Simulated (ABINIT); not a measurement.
An input for ABINIT 10.8.3 (AgBr (F-43m)):

```
acell 3*1.0 Angstrom
rprim 
  -0.000000000000 3.119896340000 3.119896340000
  3.119896340000 -0.000000000000 3.119896340000
  3.119896340000 3.119896340000 -0.000000000000
ntypat 2
znucl 47 35
natom 2
typat 1 2
xred 
  0.000000000000 0.000000000000 0.000000000000
  0.750000000000 0.750000000000 0.750000000000
pp_dirpath "pseudos"
pseudos "Ag.upf, Br.upf"
ecut 39
ngkpt 4 4 4
nshiftk 1
shiftk 0 0 0
kptopt 1
chksymbreak 0
istwfk *1
occopt 1
irdwfk 1
optdriver 4
nband 47
gwcalctyp 28
ecutsigx 39
symsigma 0
nkptgw 8
kptgw 
  0.0000000000 0.0000000000 0.0000000000
  0.2500000000 0.0000000000 0.0000000000
  0.5000000000 0.0000000000 0.0000000000
  0.2500000000 0.2500000000 0.0000000000
  0.5000000000 0.2500000000 0.0000000000
  -0.2500000000 0.2500000000 0.0000000000
  0.5000000000 0.5000000000 0.0000000000
  -0.2500000000 0.5000000000 0.2500000000
bdgw 
  6 20
  6 20
  6 20
  6 20
  6 20
  6 20
  6 20
  6 20
ecuteps 3.2
irdscr 1
ppmodel 1
rhoqpmix 0.3
indata_prefix "in"
outdata_prefix "out"
tmpdata_prefix "tmp"
```

```sh
OMP_NUM_THREADS=1 mpirun -n 4 abinit run.abi > log
```

Estimate wall time and host memory on 4 MPI ranks of Arm Neoverse V1, shared host.

It took 1.8 min; on shared hardware allow 54 s to 3.6 min. Peak host memory was 1.5 GiB.

[Paths, hosts, dates, memory and timing lines, banners, echoed tables and standing remarks are left out of the program output.]

[Logs are printed without paths, hosts, clocks, repeated set-up lines and the standing remarks that a program may print on its own settings, such as how far it seeks lower states.]

[Runs of the session that timed out or met a known fault of the program may be left out.]

[Hosts, paths, dates, database ids (printed as entryN), source tags and the programs' standing remarks are cut or masked in the printed files.]

[G0W0 gaps are taken among the corrected bands and points alone; a level outside them can change the order at an edge.]

[Where the unnamed code stands beside ABINIT at settings called matched, ABINIT's density can come from a denser mesh and the files from another edition; pairs whose starting gaps differed by over 0.03 eV were left out, so agreement reads better than it is.]
